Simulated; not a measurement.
# Nb_Be in BeH2 (Ibam), charge +2, part 2 of 2

Aim: the structure, spin and electronic states of Nb_Be in BeH2 (Ibam) with charge +2. The model is a cell of 72 host atoms with 1 Be taken out and 1 Nb put in.

Plane-wave PAW DFT, PBEsol; relaxation and single points of a defect supercell at fixed charge in a uniform background.

So far: Set-up; Geometry, PBEsol.

## 2. Geometry, PBEsol (continued)

Level of this step: plane-wave PAW DFT, PBEsol; relaxation of all atoms of a defect supercell at fixed charge in a uniform background.

Step by step:

```
step  energy less that of the first step (eV)  largest force component (eV/Å)
   1                                   0.0000                          7.2598
   2                                  -4.8794                          2.5630
   3                                  -6.9248                          0.5216
   4                                  -7.4137                          0.4142
   5                                  -7.7906                          0.6168
   6                                  -7.8773                          0.5545
   7                                  -7.9289                          0.0685
   8                                  -7.9377                          0.0545
   9                                  -7.9486                          0.1116
  10                                  -7.9529                          0.2600
  11                                  -7.9685                          0.0683
  12                                  -7.9681                          0.0956
  13                                  -7.9721                          0.0842
  14                                  -7.9729                          0.1276
  15                                  -7.9778                          0.0165
  16                                  -7.9778                          0.0165
```

Relaxation step 12 was tried and not accepted.

The atoms that moved most (Å, from the sites as typed, ahead of the random displacement, the mean shift of all atoms taken out):

```
atom      dx      dy      dz  length
 H28   0.464  -0.478  -0.118   0.676
 H37   0.412   0.504   0.120   0.661
 H53  -0.237   0.138  -0.540   0.606
 H44  -0.253  -0.120   0.503   0.575
 H49   0.297   0.025   0.446   0.536
 Nb5   0.448  -0.001  -0.018   0.448
 H46   0.228  -0.008  -0.366   0.432
 H50   0.051   0.190   0.289   0.350
```

The largest force component ends at 0.0165 eV/Å, within the tolerance of 0.02 eV/Å. The energy fell by 7.98 eV, counted from the randomly displaced start.

Neighbours of Nb5 at the end:

```
atom  distance (Å)
 H28         1.795
 H37         1.805
 H33         1.813
 H65         1.815
 H53         2.002
 H44         2.014
 H49         2.381
 H46         2.496
```

## 3. Single point

Defect states can disperse in a cell of this size, so the energy is taken again at a 2×2×2 shifted mesh, on the relaxed structure. This run also reports how far each state near the gap is spread, and the spin density at the nuclei.

The sampling is now a 2×2×2 shifted mesh.

The input, qp2_M1.point/input.yaml:

```yaml
crystal:
  checkpoint: "../qp2_M1.relax.run"
  host: checkpoint
total_charge: 2
basis:
  ecutwfc: 420
  xc_grid: 2
hamiltonian:
  xc: pbesol
kpoints:
  mp_grid: { grid: [2, 2, 2], shift: [0.5, 0.5, 0.5] }
magnetization:
  spin_polarized: true
  initial_magnetization: 1
  spin_locking: { lock_magnetization: hard }
scf:
  occupations: { method: fermi_dirac, width: 0.01 }
  max_iter: 100
output:
  forces: true
  eigenvalues: true
  charged_corrections:
    epsilon: [3.63, 3.74, 3.59]
    static_epsilon: [4.37, 5.16, 5.26]
    defect_position: [0.125, 0.625, 0.875]
  eigenstates: { localisation: true }
  populations: true
  efg: {}
checkpoint:
  read: "../qp2_M1.relax.run"
  write: "../qp2_M1.point.run"
  compress: false
  write_wavefunctions: false
  write_every: 100000
```

Launch:

```console
> dft run input.yaml --threads 4 --pin off --max-ram 7536MiB --backend cpu --events-out ev --progress --plain --runs-dir out
```

Numbers of over 12 decimals in the logs are rounded to 6 here.

What it wrote:

```text
[...]
crystal.checkpoint: the structure is that of <dir>, a `relax` run, at its step 16: its result, under pbesol at a charge of 2 e; 72 atoms read, 1 with a starting moment; crystal.structure_sha256 for this input is
Nb: output.efg is read without spin–orbit coupling, which moves field gradients at and beside such atoms by some per cent and up to a factor of two; PAW files take it under magnetization.noncollinear and magnetization.spin_orbit
[...]
Crystal: 72 atoms, lattice volume = 527.207 Å³
Basis set: ecut = 420 eV, 10305 PW (Γ), exchange–correlation on 160×120×144 points (8 copies of the dense FFT grid, shifted against one another)
Bands: 125, of which v1, the nominal top of the filled ones, is band 53 counted from 1 (52 counted from 0)
Symmetry: 1 space group operations
[...]
k-points: 4 of 8 (time reversal used)
[...]
Starting moments: Σ|m| = 1 μB on 1 of 72 sites; this step starts from the density that it was given
[...]
SCF iter   6: F=-7329.072597 eV  HF=-7329.072597 eV  |F-HF|=8.34e-9  |Δ(HF+E_count)|=   2.16e-7  Δρ=7.45e-7 (↑7.45e-7 ↓7.09e-7)  dr2=1.35e-8  dr2_m=3.06e-10  M=1.000 μB ∫|m|=1.194 μB  ethr=9.52e-11  ⟨swp⟩=6.9  Hψ=4061  notcnv=0
SCF 1 converged in 6 iterations: F = -7329.072597 eV  dr2 = 1.35e-8
[...]
SCF converged after 6 iterations
Stability checked in part: among states of this total moment the steps that led to this state did not find it unstable. No probe was made; neither looks for a lower state of another moment (fixed_total_moment; see scf.lower_state_search)
Magnetization: 1.0000 μB (53.0000 up, 52.0000 down)
Absolute magnetization: 1.1945 μB (∫|ρ↑−ρ↓|, with the PAW one-centre terms)
[...]
Per-site moments (μB) at R_I (Å): [(0.000166669, 0.589849), (0.0010495, 0.592361), (0.000171386, 0.588983), [... 69 left out ...]
Free energy (F): -7329.072597 eV
[...]
Internal energy: -7329.072597 eV  (E = F + TS)
E sigma→0 (E₀):  -7329.072597 eV
Fermi energy:    1.627991 (↑ 1.824936, ↓ 0.929118) eV
[...]
--- Forces (eV/Å), atoms counted from 1 ---
  atom   1  Be    -0.00843514     0.00582187     0.01157942
  atom   2  Be    -0.00193344    -0.01103941    -0.01400284
  [... 2 atoms left out ...]
  atom   5  Nb    -0.05555243    -0.00144261     0.03137256
  [... 15 atoms left out ...]
  atom  21  Be    -0.01345491    -0.02442305    -0.00017083
  [... 6 atoms left out ...]
  atom  28  H      0.02031521     0.00543074    -0.00753659
  [... 4 atoms left out ...]
  atom  33  H     -0.02469165    -0.01025066    -0.02229910
  [... 3 atoms left out ...]
  atom  37  H      0.03307376    -0.01860372    -0.02174588
  [... 6 atoms left out ...]
  atom  44  H      0.00841953    -0.03351929    -0.00541718
  [... 1 atom left out ...]
  atom  46  H      0.02311979     0.00867198    -0.02198252
  [... 2 atoms left out ...]
  atom  49  H     -0.00054180    -0.01416196     0.00575356
  [... 3 atoms left out ...]
  atom  53  H      0.00987617     0.00710331     0.00912346
  [... 11 atoms left out ...]
  atom  65  H     -0.01655085     0.00796005     0.00695332
  [... 7 atoms left out ...]
  max |Σ_I F_I| component: 2.05e-5 eV/Å
--- PAW observables at the nuclei: V_zz in 10²¹ V/m², potentials from the cell's mean, atoms counted from 1 ---
  [... 8 lines on atoms farther from the defect left out ...]
  atom   5  Nb V_zz =    +8.300914   η = 0.3569   by run symmetry: allowed
            electrostatic potential = -6125.488939 V   contact ρ = 540038.751929 e/Å³   contact ρ_s (e/Å³): all electrons -0.890548, valence -0.513945
  [... 30 lines on atoms farther from the defect left out ...]
  atom  21  Be V_zz =    +0.710229   η = 0.2686   by run symmetry: allowed
[...]
atom  28  H  V_zz =    +0.948238   η = 0.7285   by run symmetry: allowed
[...]
atom  33  H  V_zz =    +0.831178   η = 0.6861   by run symmetry: allowed
[...]
atom  37  H  V_zz =    +0.969256   η = 0.6925   by run symmetry: allowed
[...]
atom  44  H  V_zz =    -0.748520   η = 0.2266   by run symmetry: allowed
[...]
atom  46  H  V_zz =    +0.784950   η = 0.8206   by run symmetry: allowed
[...]
atom  49  H  V_zz =    +0.696052   η = 0.9886   by run symmetry: allowed
[...]
atom  53  H  V_zz =    -0.739896   η = 0.1547   by run symmetry: allowed
[...]
atom  65  H  V_zz =    +0.823565   η = 0.6871   by run symmetry: allowed
[...]
F Makov-Payne    = n/a  (the rows are of the electrons' constant alone; dft place-levels tells what screens the charge)
[...]
--- Band table (eV; the first three rows and the last of 8) ---
[...]
[... further k-points left out ...]
--- Löwdin populations: 72 sites ---
  site symbol       q [e]    m [muB]
     0     Be      0.5800     0.0002
     1     Be      0.5734     0.0019
  [... 2 atoms left out ...]
     4     Nb     12.6445     1.0055
  [... 15 atoms left out ...]
    20     Be      0.5664    -0.0008
  [... 6 atoms left out ...]
    27      H      1.2687    -0.0172
  [... 4 atoms left out ...]
    32      H      1.2103    -0.0175
  [... 3 atoms left out ...]
    36      H      1.2873    -0.0160
  [... 6 atoms left out ...]
    43      H      1.4202    -0.0104
  [... 1 atom left out ...]
    45      H      1.4926    -0.0032
  [... 2 atoms left out ...]
    48      H      1.4765    -0.0045
  [... 3 atoms left out ...]
    52      H      1.4108    -0.0107
  [... 11 atoms left out ...]
    64      H      1.2109    -0.0172
  [... 7 atoms left out ...]
  spilling = 0.054291 (of n_electrons = 105.000000)
```

The job ended after 40 s (4 threads of Arm Neoverse V1, shared host; peak memory 1.9 GiB; 2.5 min of CPU time).

Under PBEsol at a 2×2×2 shifted mesh the largest force component on this structure is 0.11 eV/Å, so it isn't at rest in these settings.

From eigenstates.tsv, first k-point; energies on the run's zero. The participation number counts the atoms that a state is spread over, of 72; bands count from 0.

```
spin  band  energy (eV)  occupation  participation  largest share on  share
down    46       -0.943        1.00           42.0               H55   0.06
down    47       -0.874        1.00           44.4               H31   0.06
down    48       -0.826        1.00           43.2               H39   0.06
down    49       -0.737        1.00           38.9               H48   0.06
down    50       -0.632        1.00           35.3               H29   0.06
down    51       -0.293        1.00           23.9               H25   0.11
down    52        2.140        0.00            4.1               Nb5   0.48
down    53        2.776        0.00            6.8               Nb5   0.36
down    54        3.103        0.00            7.8               Nb5   0.33
down    55        3.743        0.00            8.6               Nb5   0.31
down    56        3.927        0.00            8.9               Nb5   0.31
  up    47       -0.881        1.00           43.2               H31   0.06
  up    48       -0.833        1.00           43.4               H39   0.06
  up    49       -0.748        1.00           38.6               H48   0.06
  up    50       -0.641        1.00           34.3               H29   0.06
  up    51       -0.318        1.00           24.7               H38   0.11
  up    52        1.044        1.00            3.6               Nb5   0.52
  up    53        2.532        0.00            6.8               Nb5   0.36
  up    54        2.865        0.00            7.7               Nb5   0.33
  up    55        3.554        0.00            8.4               Nb5   0.31
  up    56        3.774        0.00            8.6               Nb5   0.31
  up    57        5.183        0.00           54.0              Be24   0.05
```

Under PBEsol at the first k-point of a 2×2×2 shifted mesh, the highest filled state is spin up, spread over 4 of 72 atoms, and the lowest empty one, 1.10 eV above it, is spin down, spread over 4 of 72 atoms.

Valence electrons by atom (Löwdin), nearest atoms first, with the excess over far atoms of the same element, which can also hold differences between inequivalent host sites (the log counts sites from 0):

```
atom  distance from the centre (Å)  electrons  excess
 Nb5                          0.45     12.645       -
 H33                          1.43      1.210  -0.360
 H65                          1.45      1.211  -0.359
 H37                          2.06      1.287  -0.283
 H28                          2.09      1.269  -0.302
 H53                          2.10      1.411  -0.160
 H44                          2.13      1.420  -0.150
 H49                          2.22      1.476  -0.094
```

The largest moments in the atoms' spheres: Nb5 0.31, H32 0.01, H62 0.01, H65 -0.01, H33 -0.01, H69 0.01 μB.

Isotropic hyperfine couplings from the contact spin densities (Fermi contact term with core polarisation, no dipolar part), the largest:

```
atom  isotope  distance from the centre (Å)  contact spin density (e/Å³)  A (MHz)
 Nb5     93Nb                          0.45                       -0.891   -144.8
 H32       1H                          3.41                       0.0501     33.2
 H62       1H                          3.38                       0.0456     30.2
 H28       1H                          2.09                      -0.0441    -29.2
 H37       1H                          2.06                      -0.0422    -27.9
 H33       1H                          1.43                      -0.0415    -27.5
 H65       1H                          1.45                      -0.0406    -26.9
 H69       1H                          3.35                       0.0318     21.1
 H53       1H                          2.10                      -0.0292    -19.3
 H44       1H                          2.13                      -0.0286    -19.0
```

## 4. What came out

| Property | Result |
| --- | --- |
| charge | +2 |
| total moment | 1.00 μB, locked in the input |
| energy gained in the first finished relaxation of this state as set up | 7.98 eV, from the randomly displaced start |
| largest displacement from the ideal sites | 0.68 Å |
| neighbours of Nb5 | H 1.79, H 1.81, H 1.81, H 1.82, H 2.00, H 2.01 Å |
| move of Nb5 off its site | 0.45 Å |
| highest filled state at the first k-point | spin up, spread over 4 of 72 atoms |
| lowest empty state at the first k-point | 1.10 eV above it, spin down, spread over 4 of 72 atoms |
| largest contact hyperfine coupling | -145 MHz (93Nb, Nb5) |

At charge +2 the cell relaxes by 7.98 eV from its start (a figure that depends in part on that start) in its first finished relaxation; after the last one (PBEsol) atoms stand up to 0.68 Å from the ideal sites; at the first k-point the highest filled state is spread over 4 of 72 atoms and the lowest empty one lies 1.10 eV above it. The energy fell by 7.978 eV from the randomly displaced start; against the sites as typed, H28 ends farthest off, by 0.68 Å, once the mean shift is taken out. What this leaves open: the images are only 8.0 Å apart; PBEsol makes the gap too small and tends to spread out bound carriers; force components of up to 0.11 eV/Å remain in a run at the final settings.

[Logs are printed without paths, hosts, clocks, repeated set-up lines and the standing remarks that a program may print on its own settings, such as how far it seeks lower states.]

[Hosts, paths, dates, database ids (printed as entryN), source tags and the programs' standing remarks are cut or masked in the printed files.]

[A defect's name tells the site on which it was built; relaxed atoms can leave that site.]

[For some hosts the program warned that the k-mesh of the response run may be too coarse for force constants and the static dielectric constant; such warnings are not shown here.]
